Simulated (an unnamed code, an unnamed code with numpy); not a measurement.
# MoS2: doping and the phonons, part 2 of 2

Wanted: phonon shifts of MoS2 against carrier density. The cell was relaxed beforehand at this level; its volume lies 1.1 % over that of the starting entry.

unnamed code; DFT PBEsol, scalar-relativistic, plane waves, PAW.

So far. Step 2 (Tight relaxation): Little changed from the start: no atom moved by 0.005 Å and no cell edge by 0.1 %. The relaxed cell has a = 3.143, c = 18.845 Å (conventional setting).

## Step 7: Ground state, charge -0.06 e/cell

input.yaml reads:

```yaml
crystal:
  lattice:
    - [1.5715565386, 0.9073384205, 6.2818310899]
    - [-1.5715565386, 0.9073384205, 6.2818310899]
    - [0.0, -1.8146773514, 6.2818310162]
  atoms:
    - { symbol: Mo, position: [1.0001015299, 0.0001015299, 0.0001015299] }
    - { symbol: S, position: [0.2507717686, 0.2507717686, 0.2507717686] }
    - { symbol: S, position: [0.4161267015, 0.4161267015, 0.4161267015] }
total_charge: -0.06
kpoints:
  mp_grid: { grid: [12, 12, 12] }
hamiltonian:
  xc: pbesol
scf:
  occupations: { method: fermi_dirac, width: 0.05 }
  n_extra_bands: 9
output:
  forces: true
  stress: true
  eigenvalues: true
  populations: true
```

Started as:

```bash
$ dft run input.yaml --threads 4 --pin off --max-ram 8192MiB --backend cpu --events-out ev --progress --plain --runs-dir out
```

Numbers of over 12 decimals in the logs are rounded to 6 here.

The program printed:

```text
[...]
Crystal: 3 atoms, lattice volume = 53.745 Å³
Basis set: ecut = 420 eV, 1029 PW (Γ), FFT grids on a1−a3, a2−a3, a3, exchange–correlation on 48×48×90 points (8 copies of the dense FFT grid, shifted against one another)
Bands: 23, of which v1, the nominal top of the filled ones, is band 13 counted from 1 (12 counted from 0)
Symmetry: 6 space group operations
[...]
k-point 2: bands = [... 9 lower, 7.8930, 8.0087, 9.3954, 9.6204, 12.2453, 12.8810, 12.9216, 13.5102, ... 6 higher]
  k-point 188: bands = [... 9 lower, 7.4454, 8.6149, 8.6149, 10.6903, 12.9839, 12.9839, 13.1723, 13.1723, ... 6 higher]
--- Löwdin populations: 3 sites ---
  site symbol       q [e]
     0     Mo     13.7303
     1      S      6.0584
     2      S      6.0612
  spilling = 0.008063 (of n_electrons = 26.060000)
[key lines of the parts left out:]
SCF converged after 7 iterations
Free energy (F): -6669.464338 eV
Fermi energy:    11.807775 eV
P = ⅓ Tr σ = -0.0393 GPa (-0.393 kbar)
```

Run time: 5.3 s. Hardware: 4 threads of Arm Neoverse V2, shared host; peak memory 0.54 GiB; 20 s of CPU time.

## Step 8: Phonons, charge -0.06 e/cell

input.yaml: that of step 7 with these lines changed.

```diff
@@ -18,5 +18,4 @@
 output:
-  forces: true
-  stress: true
   eigenvalues: true
-  populations: true
+phonons:
+  method: dfpt
```

The program printed:

```text
[...]
Crystal: 3 atoms, lattice volume = 53.745 Å³
Basis set: ecut = 420 eV, 1029 PW (Γ), exchange–correlation on 90×90×90 points (8 copies of the dense FFT grid, shifted against one another)
Bands: 23, of which v1, the nominal top of the filled ones, is band 13 counted from 1 (12 counted from 0)
Symmetry: 6 space group operations
k-points: 476 of 1728 (irreducible under 2 space group operations, time reversal used)
[...]
k-point 2: bands = [... 9 lower, 7.8930, 8.0086, 9.3954, 9.6204, 12.2453, 12.8810, 12.9215, 13.5102, ... 6 higher]
  k-point 475: bands = [... 9 lower, 7.4454, 8.6149, 8.6149, 10.6902, 12.9838, 12.9838, 13.1722, 13.1722, ... 6 higher]
[...]
ASR residual: 6.169e-4 → 0.000e0 eV/Å²; symmetrization residual: 1.283e-5 eV/Å²
  ASR residual per site (eV/Å²): 6.17e-4 2.52e-5 2.62e-5
  Γ frequencies (cm⁻¹): 0.00 0.00 0.00 286.05 286.05 382.72 382.72 390.45 457.40
[...]
[key lines of the parts left out:]
SCF converged after 10 iterations
Free energy (F): -6669.464338 eV
Fermi energy:    11.807735 eV
```

The job ended after 2 min (4 threads; peak memory 1.6 GiB; 7.6 min of CPU time).

## Step 9: Ground state, charge 0 e/cell

input.yaml: that of step 8 with these lines changed.

```diff
@@ -9,3 +9,2 @@
     - { symbol: S, position: [0.4161267015, 0.4161267015, 0.4161267015] }
-total_charge: -0.06
 kpoints:
@@ -18,4 +17,5 @@
 output:
+  forces: true
+  stress: true
   eigenvalues: true
-phonons:
-  method: dfpt
+  populations: true
```

The program printed:

```text
[...]
Crystal: 3 atoms, lattice volume = 53.745 Å³
Basis set: ecut = 420 eV, 1029 PW (Γ), FFT grids on a1−a3, a2−a3, a3, exchange–correlation on 48×48×90 points (8 copies of the dense FFT grid, shifted against one another)
Bands: 22, of which v1, the nominal top of the filled ones, is band 13 counted from 1 (12 counted from 0)
Symmetry: 6 space group operations
[...]
k-point 2: bands = [... 9 lower, 7.8798, 7.9985, 9.3929, 9.6177, 12.2406, 12.8706, 12.9113, 13.5006, ... 5 higher]
  k-point 188: bands = [... 9 lower, 7.4310, 8.6026, 8.6026, 10.6782, 12.9761, 12.9761, 13.1643, 13.1643, ... 5 higher]
--- Löwdin populations: 3 sites ---
  site symbol       q [e]
     0     Mo     13.7116
     1      S      6.0395
     2      S      6.0423
  spilling = 0.007948 (of n_electrons = 26.000000)
[key lines of the parts left out:]
SCF converged after 8 iterations
Free energy (F): -6670.167980 eV
Fermi energy:    11.135780 eV
P = ⅓ Tr σ = 0.0020 GPa (0.020 kbar)
```

The job ended after 5.1 s (4 threads; peak memory 0.53 GiB; 20 s of CPU time).

At this level the gap is 1.00 eV on the k-mesh of the self-consistent run, which can miss the band edges.

## Step 10: Phonons, charge 0 e/cell

input.yaml: that of step 9 with these lines changed.

```diff
@@ -17,5 +17,4 @@
 output:
-  forces: true
-  stress: true
   eigenvalues: true
-  populations: true
+phonons:
+  method: dfpt
```

The program printed:

```text
[...]
Crystal: 3 atoms, lattice volume = 53.745 Å³
Basis set: ecut = 420 eV, 1029 PW (Γ), exchange–correlation on 90×90×90 points (8 copies of the dense FFT grid, shifted against one another)
Bands: 22, of which v1, the nominal top of the filled ones, is band 13 counted from 1 (12 counted from 0)
Symmetry: 6 space group operations
k-points: 476 of 1728 (irreducible under 2 space group operations, time reversal used)
[...]
k-point 2: bands = [... 9 lower, 7.8798, 7.9985, 9.3929, 9.6177, 12.2406, 12.8706, 12.9113, 13.5006, ... 5 higher]
  k-point 475: bands = [... 9 lower, 7.4309, 8.6026, 8.6026, 10.6782, 12.9761, 12.9761, 13.1643, 13.1643, ... 5 higher]
[...]
ASR residual: 9.001e-5 → 0.000e0 eV/Å²; symmetrization residual: 1.204e-5 eV/Å²
  ASR residual per site (eV/Å²): 9.00e-5 4.51e-5 2.63e-5
  Γ frequencies (cm⁻¹): 0.00 0.00 0.00 286.51 286.51 384.67 384.67 406.95 467.77
[...]
[key lines of the parts left out:]
SCF converged after 11 iterations
Free energy (F): -6670.167980 eV
Fermi energy:    11.135777 eV
```

Run time: 1.9 min. Hardware: 4 threads; peak memory 1.6 GiB; 7.4 min of CPU time.

## Step 11: Ground state, charge 0.06 e/cell

input.yaml: that of step 10 with these lines changed.

```diff
@@ -9,2 +9,3 @@
     - { symbol: S, position: [0.4161267015, 0.4161267015, 0.4161267015] }
+total_charge: 0.06
 kpoints:
@@ -17,4 +18,5 @@
 output:
+  forces: true
+  stress: true
   eigenvalues: true
-phonons:
-  method: dfpt
+  populations: true
```

The program printed:

```text
[...]
Crystal: 3 atoms, lattice volume = 53.745 Å³
Basis set: ecut = 420 eV, 1029 PW (Γ), FFT grids on a1−a3, a2−a3, a3, exchange–correlation on 48×48×90 points (8 copies of the dense FFT grid, shifted against one another)
Bands: 22, of which v1, the nominal top of the filled ones, is band 13 counted from 1 (12 counted from 0)
Symmetry: 6 space group operations
[...]
k-point 2: bands = [... 9 lower, 7.8692, 7.9817, 9.3796, 9.6055, 12.2335, 12.8591, 12.8954, 13.4847, ... 5 higher]
  k-point 188: bands = [... 9 lower, 7.4202, 8.5834, 8.5834, 10.6515, 12.9626, 12.9626, 13.1539, 13.1539, ... 5 higher]
--- Löwdin populations: 3 sites ---
  site symbol       q [e]
     0     Mo     13.6923
     1      S      6.0200
     2      S      6.0228
  spilling = 0.007902 (of n_electrons = 25.940000)
[key lines of the parts left out:]
SCF converged after 8 iterations
Free energy (F): -6670.793009 eV
Fermi energy:    10.211852 eV
P = ⅓ Tr σ = 0.0825 GPa (0.825 kbar)
```

Run time: 5.1 s. Hardware: 4 threads; peak memory 0.54 GiB; 19 s of CPU time.

## Step 12: Phonons, charge 0.06 e/cell

input.yaml: that of step 11 with these lines changed.

```diff
@@ -18,5 +18,4 @@
 output:
-  forces: true
-  stress: true
   eigenvalues: true
-  populations: true
+phonons:
+  method: dfpt
```

The program printed:

```text
[...]
Crystal: 3 atoms, lattice volume = 53.745 Å³
Basis set: ecut = 420 eV, 1029 PW (Γ), exchange–correlation on 90×90×90 points (8 copies of the dense FFT grid, shifted against one another)
Bands: 22, of which v1, the nominal top of the filled ones, is band 13 counted from 1 (12 counted from 0)
Symmetry: 6 space group operations
k-points: 476 of 1728 (irreducible under 2 space group operations, time reversal used)
[...]
k-point 2: bands = [... 9 lower, 7.8693, 7.9817, 9.3796, 9.6055, 12.2336, 12.8591, 12.8954, 13.4847, ... 5 higher]
  k-point 475: bands = [... 9 lower, 7.4202, 8.5834, 8.5834, 10.6515, 12.9626, 12.9626, 13.1539, 13.1539, ... 5 higher]
[...]
ASR residual: 5.885e-5 → 0.000e0 eV/Å²; symmetrization residual: 1.237e-5 eV/Å²
  ASR residual per site (eV/Å²): 5.89e-5 1.43e-5 1.93e-5
  Γ frequencies (cm⁻¹): 0.00 0.00 0.00 284.12 284.12 385.67 385.67 404.02 458.37
[...]
[key lines of the parts left out:]
SCF converged after 12 iterations
Free energy (F): -6670.793009 eV
Fermi energy:    10.211864 eV
```

Wall time 1.9 min (4 threads); peak memory 1.6 GiB; 7.4 min of CPU time.

## Step 13: Self-consistent run, charge 0.18 e/cell

input.yaml: that of step 12 with these lines changed.

```diff
@@ -9,3 +9,3 @@
     - { symbol: S, position: [0.4161267015, 0.4161267015, 0.4161267015] }
-total_charge: 0.06
+total_charge: 0.18
 kpoints:
@@ -18,4 +18,5 @@
 output:
+  forces: true
+  stress: true
   eigenvalues: true
-phonons:
-  method: dfpt
+  populations: true
```

The program printed:

```text
[...]
Crystal: 3 atoms, lattice volume = 53.745 Å³
Basis set: ecut = 420 eV, 1029 PW (Γ), FFT grids on a1−a3, a2−a3, a3, exchange–correlation on 48×48×90 points (8 copies of the dense FFT grid, shifted against one another)
Bands: 22, of which v1, the nominal top of the filled ones, is band 13 counted from 1 (12 counted from 0)
Symmetry: 6 space group operations
[...]
k-point 2: bands = [... 9 lower, 7.8347, 7.9485, 9.3586, 9.5886, 12.2157, 12.8303, 12.8645, 13.4549, ... 5 higher]
  k-point 188: bands = [... 9 lower, 7.3836, 8.5457, 8.5457, 10.6112, 12.9362, 12.9362, 13.1293, 13.1293, ... 5 higher]
--- Löwdin populations: 3 sites ---
  site symbol       q [e]
     0     Mo     13.6517
     1      S      5.9814
     2      S      5.9843
  spilling = 0.007850 (of n_electrons = 25.820000)
[key lines of the parts left out:]
SCF converged after 7 iterations
Free energy (F): -6671.998613 eV
Fermi energy:    9.929833 eV
P = ⅓ Tr σ = 0.4888 GPa (4.888 kbar)
```

Run time: 5.3 s. Hardware: 4 threads; peak memory 0.53 GiB.

## Step 14: Phonons, charge 0.18 e/cell

input.yaml: that of step 13 with these lines changed.

```diff
@@ -18,5 +18,4 @@
 output:
-  forces: true
-  stress: true
   eigenvalues: true
-  populations: true
+phonons:
+  method: dfpt
```

The program printed:

```text
[...]
Crystal: 3 atoms, lattice volume = 53.745 Å³
Basis set: ecut = 420 eV, 1029 PW (Γ), exchange–correlation on 90×90×90 points (8 copies of the dense FFT grid, shifted against one another)
Bands: 22, of which v1, the nominal top of the filled ones, is band 13 counted from 1 (12 counted from 0)
Symmetry: 6 space group operations
k-points: 476 of 1728 (irreducible under 2 space group operations, time reversal used)
[...]
k-point 2: bands = [... 9 lower, 7.8347, 7.9485, 9.3585, 9.5886, 12.2157, 12.8303, 12.8645, 13.4549, ... 5 higher]
  k-point 475: bands = [... 9 lower, 7.3835, 8.5456, 8.5456, 10.6111, 12.9362, 12.9362, 13.1293, 13.1293, ... 5 higher]
[...]
ASR residual: 1.279e-4 → 0.000e0 eV/Å²; symmetrization residual: 1.615e-5 eV/Å²
  ASR residual per site (eV/Å²): 1.28e-4 2.20e-5 3.90e-5
  Γ frequencies (cm⁻¹): 0.00 0.00 0.00 277.85 277.85 384.57 384.57 393.05 443.89
[...]
[key lines of the parts left out:]
SCF converged after 10 iterations
Free energy (F): -6671.998613 eV
Fermi energy:    9.929798 eV
```

Elapsed: 1.9 min, on 4 threads; peak memory 1.6 GiB.

## Step 15: Ground state, charge 0.45 e/cell

input.yaml: that of step 14 with these lines changed.

```diff
@@ -9,3 +9,3 @@
     - { symbol: S, position: [0.4161267015, 0.4161267015, 0.4161267015] }
-total_charge: 0.18
+total_charge: 0.45
 kpoints:
@@ -18,4 +18,5 @@
 output:
+  forces: true
+  stress: true
   eigenvalues: true
-phonons:
-  method: dfpt
+  populations: true
```

The program printed:

```text
[...]
Crystal: 3 atoms, lattice volume = 53.745 Å³
Basis set: ecut = 420 eV, 1029 PW (Γ), FFT grids on a1−a3, a2−a3, a3, exchange–correlation on 48×48×90 points (8 copies of the dense FFT grid, shifted against one another)
Bands: 22, of which v1, the nominal top of the filled ones, is band 13 counted from 1 (12 counted from 0)
Symmetry: 6 space group operations
[...]
k-point 2: bands = [... 9 lower, 7.7328, 7.8723, 9.3184, 9.5623, 12.1697, 12.7576, 12.7955, 13.3910, ... 5 higher]
  k-point 188: bands = [... 9 lower, 7.3607, 8.4603, 8.4603, 10.5426, 12.8768, 12.8768, 13.0687, 13.0687, ... 5 higher]
--- Löwdin populations: 3 sites ---
  site symbol       q [e]
     0     Mo     13.5631
     1      S      5.8919
     2      S      5.8950
  spilling = 0.007826 (of n_electrons = 25.550000)
[key lines of the parts left out:]
SCF converged after 10 iterations
Free energy (F): -6674.635732 eV
Fermi energy:    9.624911 eV
P = ⅓ Tr σ = 1.7191 GPa (17.191 kbar)
```

Elapsed: 6.1 s, on 4 threads; peak memory 0.54 GiB.

## Step 16: Phonons, charge 0.45 e/cell

input.yaml: that of step 15 with these lines changed.

```diff
@@ -18,5 +18,4 @@
 output:
-  forces: true
-  stress: true
   eigenvalues: true
-  populations: true
+phonons:
+  method: dfpt
```

The program printed:

```text
[...]
Crystal: 3 atoms, lattice volume = 53.745 Å³
Basis set: ecut = 420 eV, 1029 PW (Γ), exchange–correlation on 90×90×90 points (8 copies of the dense FFT grid, shifted against one another)
Bands: 22, of which v1, the nominal top of the filled ones, is band 13 counted from 1 (12 counted from 0)
Symmetry: 6 space group operations
k-points: 476 of 1728 (irreducible under 2 space group operations, time reversal used)
[...]
k-point 2: bands = [... 9 lower, 7.7328, 7.8723, 9.3184, 9.5623, 12.1697, 12.7576, 12.7955, 13.3910, ... 5 higher]
  k-point 475: bands = [... 9 lower, 7.3607, 8.4603, 8.4603, 10.5426, 12.8768, 12.8768, 13.0687, 13.0687, ... 5 higher]
[...]
ASR residual: 8.018e-5 → 0.000e0 eV/Å²; symmetrization residual: 1.589e-5 eV/Å²
  ASR residual per site (eV/Å²): 8.02e-5 2.11e-5 1.41e-5
  Γ frequencies (cm⁻¹): 0.00 0.00 0.00 263.98 263.98 375.32 375.32 395.67 409.32
[...]
[key lines of the parts left out:]
SCF converged after 12 iterations
Free energy (F): -6674.635732 eV
Fermi energy:    9.624914 eV
```

Wall time 2 min (4 threads); peak memory 1.6 GiB; 7.5 min of CPU time.

## Step 17: The series

This step: DFT PBEsol, scalar-relativistic, plane waves, PAW (unnamed code with numpy post-processing).

At the cell of the ground state; adiabatic phonons, no LO-TO term. Series, by row:

```
cell charge x on a uniform background (positive: holes) (e/cell)  carriers (cm^-3)  pressure change (GPa)  gap between the band sets (eV)  Fermi level - valence top (eV)  largest force component (eV/Å)  highest Γ mode (cm⁻¹)  lowest optical Γ mode (cm⁻¹)  lowest mode off Γ (cm⁻¹)
                                                           -0.45           8.37e21                  0.098                          0.9374                           1.424                          0.4593                  383.4                         280.3                         -
                                                           -0.18           3.35e21                  -0.06                          0.9793                           1.242                          0.2051                  435.3                         284.9                         -
                                                           -0.06           1.12e21                 -0.041                          0.9966                           1.117                           0.075                  457.4                         286.1                         -
                                                               0                 0                      0                           1.005                               -                         3.00e-4                  467.8                         286.5                         -
                                                            0.06           1.12e21                  0.081                           1.025                         -0.4397                          0.0655                  458.4                         284.1                         -
                                                            0.18           3.35e21                  0.487                           1.049                         -0.6813                          0.1066                  443.9                         277.9                         -
                                                            0.45           8.37e21                  1.717                           1.077                         -0.9177                          0.0174                  409.3                           264                         -
```

Table of frequency by cell charge x on a uniform background (positive: holes):

```
cell charge x on a uniform background (positive: holes) (e/cell)  highest Γ mode (cm⁻¹)  lowest optical Γ mode (cm⁻¹)
                                                          -0.450                    383                           280
                                                          -0.180                    435                           285
                                                          -0.060                    457                           286
                                                           0.000                    468                           286
                                                           0.060                    458                           284
                                                           0.180                    444                           278
                                                           0.450                    409                           264
```

## Step 18: Results

| Quantity | Value |
| --- | --- |
| cell charge x on a uniform background (positive: holes) (e/cell), first and last | -0.45 and 0.45 |
| pressure change (GPa), first and last | 0.098 and 1.717 |
| gap between the band sets (eV), first and last | 0.9374 and 1.077 |
| Fermi level - valence top (eV), first and last | 1.424 and -0.9177 |
| largest force component (eV/Å), first and last | 0.4593 and 0.0174 |
| highest Γ mode (cm⁻¹), first and last | 383.4 and 409.3 |
| lowest optical Γ mode (cm⁻¹), first and last | 280.3 and 264 |

What this shows: With electrons at 8.4e21 cm⁻³ the highest zone-centre frequency falls by 18.0 %. With holes at 8.4e21 cm⁻³ the highest zone-centre frequency falls by 12.5 %. The highest zone-centre frequency goes from 468 to 409 cm⁻¹ at the last point. Frequencies are ranked by size, not followed by pattern, so where modes cross a single mode can soften far more than these figures show. In the members of the series only the zone centre was solved for the phonons. The ions stay at the places of the neutral crystal. The added charge is neutralised by a uniform background, so no dopant atoms are present, and the pressure of such a cell depends on that convention. Spin–orbit coupling is left out, which can shift and split bands of the heavier elements. If the crystal is layered, the relaxed spacing and all that follows from it lack the dispersion forces that bind the layers.

[Launcher and loader lines and one remark on files are left out of these logs.]

[Logs are printed without paths, hosts, clocks, repeated set-up lines and the standing remarks that a program may print on its own settings, such as how far it seeks lower states.]

[Hosts, paths, dates, database ids (printed as entryN), source tags and the programs' standing remarks are cut or masked in the printed files.]
